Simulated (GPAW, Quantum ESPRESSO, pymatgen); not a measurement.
# Cs2SnI6: a ladder of relaxations against experiment

A determination of Cs2SnI6 (doi:10.1021/ic401215x, 2013; from the Crystallography Open Database) has the symmetry Fm-3m by its coordinates and, in the standard setting, a = 11.6276 Å, at 293 K. No second independent entry passed a screen for date, conditions and known doubts. An edge of 11.6416 Å at 300 K is reported in pmc:9919842. The calculations give a static lattice, without the thermal and zero-point expansion that the measured cell holds, so a cell somewhat smaller than measured can be the better one. The base settings aren't converged: a higher cutoff moves the PBE volume by -1.5 %. How near does each level of theory come, and at what cost?

Method: plane-wave DFT, scalar-relativistic, without spin-orbit coupling; levels PBE, PBEsol, LDA, vdW-DF-cx, rVV10 and rev-vdW-DF2, program as each step says, in Quantum ESPRESSO 7.5.

Most raw output is cut from this account.

### 1. Starting point

Symmetry: Fm-3m, No. 225, cubic system. The conventional cell has a = 11.628 Å, b = 11.628 Å, c = 11.628 Å, α = 90.00°, β = 90.00°, γ = 90.00°. Cs has 12 I at 4.11 Å nearest. Sn has 6 I at 2.85 Å nearest. Nearest to I lie 1 Sn at 2.85 Å and 4 Cs at 4.11 Å. Farther neighbours and most contacts between anions are not listed.

### 2. PBE, the base run (Quantum ESPRESSO, GBRV 1.5 ultrasoft)

The work starts with PBE at the base settings of this series. The cutoff is 544 eV.

File pw.in:

```
&control
  calculation = 'vc-relax'
  pseudo_dir = './'
  outdir = './tmp'
  disk_io = 'none'
  tstress = .true.
  tprnfor = .true.
  forc_conv_thr = 3.89e-04
  etot_conv_thr = 1.0e-4
  nstep = 60
/
&system
  ibrav = 0
  nat = 9
  ntyp = 3
  ecutwfc = 40
  ecutrho = 240
  occupations = 'smearing'
  smearing = 'fd'
  degauss = 0.00367
/
&electrons
  conv_thr = 4.5e-08
  mixing_beta = 0.4
  electron_maxstep = 120
/
&ions
/
&cell
  press_conv_thr = 0.15
/
ATOMIC_SPECIES
  Cs 132.905 cs_pbe_v1.uspp.F.UPF
  Sn 118.710 sn_pbe_v1.4.uspp.F.UPF
  I 126.904 i_pbe_v1.uspp.F.UPF
CELL_PARAMETERS angstrom
  0.00000000 5.81380000 5.81380000
  5.81380000 0.00000000 5.81380000
  5.81380000 5.81380000 0.00000000
ATOMIC_POSITIONS crystal
  Cs 0.25000000 0.25000000 0.25000000
  Cs 0.75000000 0.75000000 0.75000000
  Sn 0.00000000 0.00000000 0.00000000
  I 0.75464000 0.24536000 0.24536000
  I 0.24536000 0.75464000 0.24536000
  I 0.24536000 0.75464000 0.75464000
  I 0.75464000 0.24536000 0.75464000
  I 0.24536000 0.24536000 0.75464000
  I 0.75464000 0.75464000 0.24536000
K_POINTS automatic
  4 4 4 0 0 0
```

Launch:

```sh
OMP_NUM_THREADS=1 mpirun -n 4 pw.x -nk 4 -in pw.in > pw.x.log
```

It took 7.4 min on 4 MPI ranks of Arm Neoverse V1, shared host; peak memory 1.4 GiB; 29 min of CPU time.

Relaxation path:

| step | energy less that of the first step (eV) | largest force (eV/Å) | volume (Å³) |
| --- | --- | --- | --- |
| 1 | 0.0000 | 0.3007 | 393.02 |
| 2 | -0.0376 | 0.2102 | 396.17 |
| 3 | -0.0685 | 0.1234 | 399.66 |
| 4 | -0.0989 | 0.0118 | 404.94 |
| 5 | -0.1176 | 0.1194 | 412.77 |
| 6 | -0.1207 | 0.1359 | 414.94 |
| 7 | -0.1250 | 0.1410 | 417.32 |
| 8 | -0.1320 | 0.1363 | 420.92 |
| 9 | -0.1417 | 0.1118 | 426.35 |
| 10 | -0.1508 | 0.0450 | 434.59 |
| 11 | -0.1517 | 0.0156 | 435.37 |
| 12 | -0.1519 | 0.0015 | 434.66 |
| 13 | -0.1519 | 0.0010 | 433.89 |
| 14 | -0.1557 | 0.0012 | 433.89 |

```
conventional cell, symmetrised  before   after   change
                         a (Å)  11.628  12.017   +3.4 %
                         b (Å)  11.628  12.017   +3.4 %
                         c (Å)  11.628  12.017   +3.4 %
              volume (Å³/atom)   43.67   48.21  +10.4 %
```

The atoms that moved most (Å, as changes of fractional coordinates times the final cell):

```
atom      dx      dy      dz  length
  I4  -0.037   0.000   0.000   0.037
  I5   0.000  -0.037   0.000   0.037
  I8   0.000   0.000  -0.037   0.037
  I6   0.037   0.000   0.000   0.037
  I7   0.000   0.037   0.000   0.037
  I9   0.000   0.000   0.037   0.037
```

The relaxed structure:

```cif
data_structure
_symmetry_space_group_name_H-M 'P 1'
_symmetry_Int_Tables_number 1
_cell_length_a 8.4976
_cell_length_b 8.4976
_cell_length_c 8.4976
_cell_angle_alpha 60.000
_cell_angle_beta 60.000
_cell_angle_gamma 60.000
_cell_volume 433.89
loop_
_atom_site_label
_atom_site_type_symbol
_atom_site_fract_x
_atom_site_fract_y
_atom_site_fract_z
_atom_site_occupancy
Cs1 Cs 0.25000 0.25000 0.25000 1
Cs2 Cs 0.75000 0.75000 0.75000 1
Sn3 Sn 0.00000 0.00000 0.00000 1
I4 I 0.75770 0.24230 0.24230 1
I5 I 0.24230 0.75770 0.24230 1
I6 I 0.24230 0.75770 0.75770 1
I7 I 0.75770 0.24230 0.75770 1
I8 I 0.24230 0.24230 0.75770 1
I9 I 0.75770 0.75770 0.24230 1
```

Quantum ESPRESSO ends a cell relaxation with one calculation on a basis chosen anew, whose energy isn't comparable with those of the walk. The program keeps the symmetry of the start, so no distortion to lower symmetry was tested.

Conventional cell: a = 12.0175 Å (+3.35 %); volume 48.210 Å³ an atom.

PBE: volume error +10.4 %.

### 3. PBEsol

PBEsol was built with lattice constants of solids in mind.

pw.in, as its differences from that of step 2:

```diff
@@ -32,5 +32,5 @@
 ATOMIC_SPECIES
-  Cs 132.905 cs_pbe_v1.uspp.F.UPF
-  Sn 118.710 sn_pbe_v1.4.uspp.F.UPF
-  I 126.904 i_pbe_v1.uspp.F.UPF
+  Cs 132.905 cs_pbesol_v1.uspp.F.UPF
+  Sn 118.710 sn_pbesol_v1.4.uspp.F.UPF
+  I 126.904 i_pbesol_v1.uspp.F.UPF
 CELL_PARAMETERS angstrom
```

Run time: 6.1 min. Hardware: 4 MPI ranks; peak memory 1.4 GiB; 25 min of CPU time.

Conventional cell: a = 11.5349 Å (-0.80 %); volume 42.633 Å³ an atom.

PBEsol: volume error -2.4 %, against +10.4 % for PBE; the edges move by 4.02 % at most.

### 4. LDA

The local density approximation comes next; it usually gives cells that are too small.

pw.in, as its differences from that of step 3:

```diff
@@ -32,5 +32,5 @@
 ATOMIC_SPECIES
-  Cs 132.905 cs_pbesol_v1.uspp.F.UPF
-  Sn 118.710 sn_pbesol_v1.4.uspp.F.UPF
-  I 126.904 i_pbesol_v1.uspp.F.UPF
+  Cs 132.905 cs_lda_v1.uspp.F.UPF
+  Sn 118.710 sn_lda_v1.4.uspp.F.UPF
+  I 126.904 i_lda_v1.uspp.F.UPF
 CELL_PARAMETERS angstrom
```

The job ended after 5.5 min (4 MPI ranks; peak memory 1.3 GiB).

Conventional cell: a = 11.2573 Å (-3.18 %); volume 39.628 Å³ an atom.

LDA: volume error -9.3 %, against +10.4 % for PBE; the edges move by 6.33 % at most.

### 5. vdW-DF-cx

vdW-DF-cx is a nonlocal functional that holds dispersion in the density itself; it runs on the PBE potentials.

pw.in, as its differences from that of step 4:

```diff
@@ -20,2 +20,3 @@
   degauss = 0.00367
+  input_dft = 'vdw-df-cx'
 /
@@ -32,5 +33,5 @@
 ATOMIC_SPECIES
-  Cs 132.905 cs_lda_v1.uspp.F.UPF
-  Sn 118.710 sn_lda_v1.4.uspp.F.UPF
-  I 126.904 i_lda_v1.uspp.F.UPF
+  Cs 132.905 cs_pbe_v1.uspp.F.UPF
+  Sn 118.710 sn_pbe_v1.4.uspp.F.UPF
+  I 126.904 i_pbe_v1.uspp.F.UPF
 CELL_PARAMETERS angstrom
```

Wall time 9.1 min (4 MPI ranks); peak memory 2.1 GiB; 36 min of CPU time.

Conventional cell: a = 11.5644 Å (-0.54 %); volume 42.960 Å³ an atom.

vdW-DF-cx: volume error -1.6 %, against +10.4 % for PBE; the edges move by 3.77 % at most.

### 6. PBE, fixed cell

Holding the measured cell shows how hard the functional pushes on it, and relaxing the atoms shows whether the given positions are at rest.

pw.in, as its differences from that of step 5:

```diff
@@ -1,3 +1,3 @@
 &control
-  calculation = 'vc-relax'
+  calculation = 'relax'
   pseudo_dir = './'
@@ -20,3 +20,2 @@
   degauss = 0.00367
-  input_dft = 'vdw-df-cx'
 /
@@ -28,5 +27,2 @@
 &ions
-/
-&cell
-  press_conv_thr = 0.15
 /
```

The job ended after 3 min (4 MPI ranks; peak memory 1.3 GiB; 12 min of CPU time).

Fixed cell: the pressure is +1.0 GPa, so this level wants a larger cell; atoms move by 0.043 Å at most.

### 7. rVV10

rVV10 joins a stiff exchange to a nonlocal correlation term; it runs on the PBE potentials.

pw.in, as its differences from that of step 6:

```diff
@@ -1,3 +1,3 @@
 &control
-  calculation = 'relax'
+  calculation = 'vc-relax'
   pseudo_dir = './'
@@ -20,2 +20,3 @@
   degauss = 0.00367
+  input_dft = 'rvv10'
 /
@@ -27,2 +28,5 @@
 &ions
+/
+&cell
+  press_conv_thr = 0.15
 /
```

Run time: 9.2 min. Hardware: 4 MPI ranks; peak memory 2.1 GiB; 37 min of CPU time.

Conventional cell: a = 11.6166 Å (-0.09 %); volume 43.545 Å³ an atom.

rVV10: volume error -0.3 %, against +10.4 % for PBE; the edges move by 3.34 % at most.

### 8. rev-vdW-DF2

rev-vdW-DF2 pairs the second vdW-DF kernel with a softer exchange; it runs on the PBE potentials.

pw.in, as its differences from that of step 7:

```diff
@@ -20,3 +20,3 @@
   degauss = 0.00367
-  input_dft = 'rvv10'
+  input_dft = 'vdw-df2-b86r'
 /
```

Wall time 9.1 min (4 MPI ranks); peak memory 2.1 GiB.

Conventional cell: a = 11.6496 Å (+0.19 %); volume 43.917 Å³ an atom.

rev-vdW-DF2: volume error +0.6 %, against +10.4 % for PBE; the edges move by 3.06 % at most.

### 9. LDA (GPAW)

LDA is run once more in GPAW, as an independent check.

File run.py:

```python
from ase import Atoms
from ase.constraints import FixSymmetry
from ase.filters import FrechetCellFilter
from ase.optimize import BFGS
from ase.parallel import parprint
from gpaw import GPAW, PW, FermiDirac

atoms = Atoms(["Cs", "Cs", "Sn", "I", "I", "I", "I", "I", "I"],
              cell=[[0.0, 5.8138, 5.8138], [5.8138, 0.0, 5.8138], [5.8138, 5.8138, 0.0]],
              scaled_positions=[[0.25, 0.25, 0.25], [0.75, 0.75, 0.75], [0.0, 0.0, 0.0], [0.75464, 0.24536, 0.24536], [0.24536, 0.75464, 0.24536], [0.24536, 0.75464, 0.75464], [0.75464, 0.24536, 0.75464], [0.24536, 0.24536, 0.75464], [0.75464, 0.75464, 0.24536]],
              pbc=True)
atoms.calc = GPAW(mode=PW(700), xc="LDA", kpts={"size": (4, 4, 4), "gamma": True},
                  occupations=FermiDirac(0.05), convergence={"density": 1e-6}, maxiter=150, txt="gpaw.txt")
atoms.set_constraint(FixSymmetry(atoms))
opt = BFGS(FrechetCellFilter(atoms), trajectory="relax.traj")
done = opt.run(fmax=0.01, steps=60)
parprint("converged:", done)
parprint("cell:", atoms.cell.cellpar().round(5))
parprint("pressure (GPa): %.3f" % (-atoms.get_stress()[:3].mean() * 160.21766))
```

Launch:

```sh
OMP_NUM_THREADS=1 mpirun -n 4 gpaw python run.py > run.log
```

Conventional cell: a = 11.2955 Å (-2.86 %); volume 40.032 Å³ an atom.

LDA (GPAW): volume error -8.3 %, against -9.3 % for LDA; the edges move by 0.34 % at most; the base run's own cutoff isn't converged, which accounts for part at most of it.

### 10. Side by side

```
        run  Δa (%)  ΔV (%)  largest atom shift from the start (Å)  wall time
        PBE   +3.35   +10.4                                  0.037    7.4 min
     PBEsol   -0.80    -2.4                                  0.043    6.1 min
        LDA   -3.18    -9.3                                  0.085    5.5 min
  vdW-DF-cx   -0.54    -1.6                                  0.048    9.1 min
      rVV10   -0.09    -0.3                                  0.084    9.2 min
rev-vdW-DF2   +0.19    +0.6                                  0.046    9.1 min
 LDA (GPAW)   -2.86    -8.3                                  0.077          -
```

Shifts are changes of fractional coordinates times the final cell. Quantum ESPRESSO times are on 4 MPI ranks of Arm Neoverse V1, shared host.

### 11. Results

```yaml
measured_volume: 43.668 Å³ an atom
range_over_the_levels_shown_base_settings: -9.3 to +10.4 %
a_rvv10: 11.6166 Å (measured 11.6276 Å)
```

What this shows: Among the levels shown here at base settings, second runs of a level in another program or with other potentials apart, nearest the measured volume is rVV10 (-0.3 %) and furthest PBE (+10.4 %). Thermal and zero-point motion add to the measured volume, from a few tenths of a percent in stiff or open networks to a few percent in soft salts, soft metals and crystals of the lightest elements, and a static lattice lacks it, so the fair target lies somewhat below the measured value, by an amount that wasn't calculated. The order among levels that lie close together is therefore not settled, and convergence was looked at for the base level at most. LDA and PBE bracket the measured volume, as they mostly do. LDA (GPAW) lands +0.9 points from the LDA run in Quantum ESPRESSO; the base run's own cutoff isn't converged, which accounts for part at most of it. A further PBE run with a higher cutoff moved an edge by 0.51 % and the volume by -1.5 %, so the base settings aren't converged to better than that, and agreement or rank within it isn't safe. No run shown here has spin-orbit coupling, which can matter for elements this heavy. Among the Quantum ESPRESSO levels shown, wall times run from 5.5 min (LDA) to 9.2 min (rVV10); they depend on the number of relaxation steps and on a shared host as well as on the functional. The series held 11 more runs that this account leaves out, of which 2 used unsound settings on purpose and 1 other didn't finish. Further levels at base settings are among them, so «nearest», «furthest» and the ranges hold for the levels shown alone.

[Logs are printed without paths, hosts, clocks, repeated set-up lines and the standing remarks that a program may print on its own settings, such as how far it seeks lower states.]

[Hosts, paths, dates, database ids (printed as entryN), source tags and the programs' standing remarks are cut or masked in the printed files.]

[Quantum ESPRESSO's closing line is left out.]
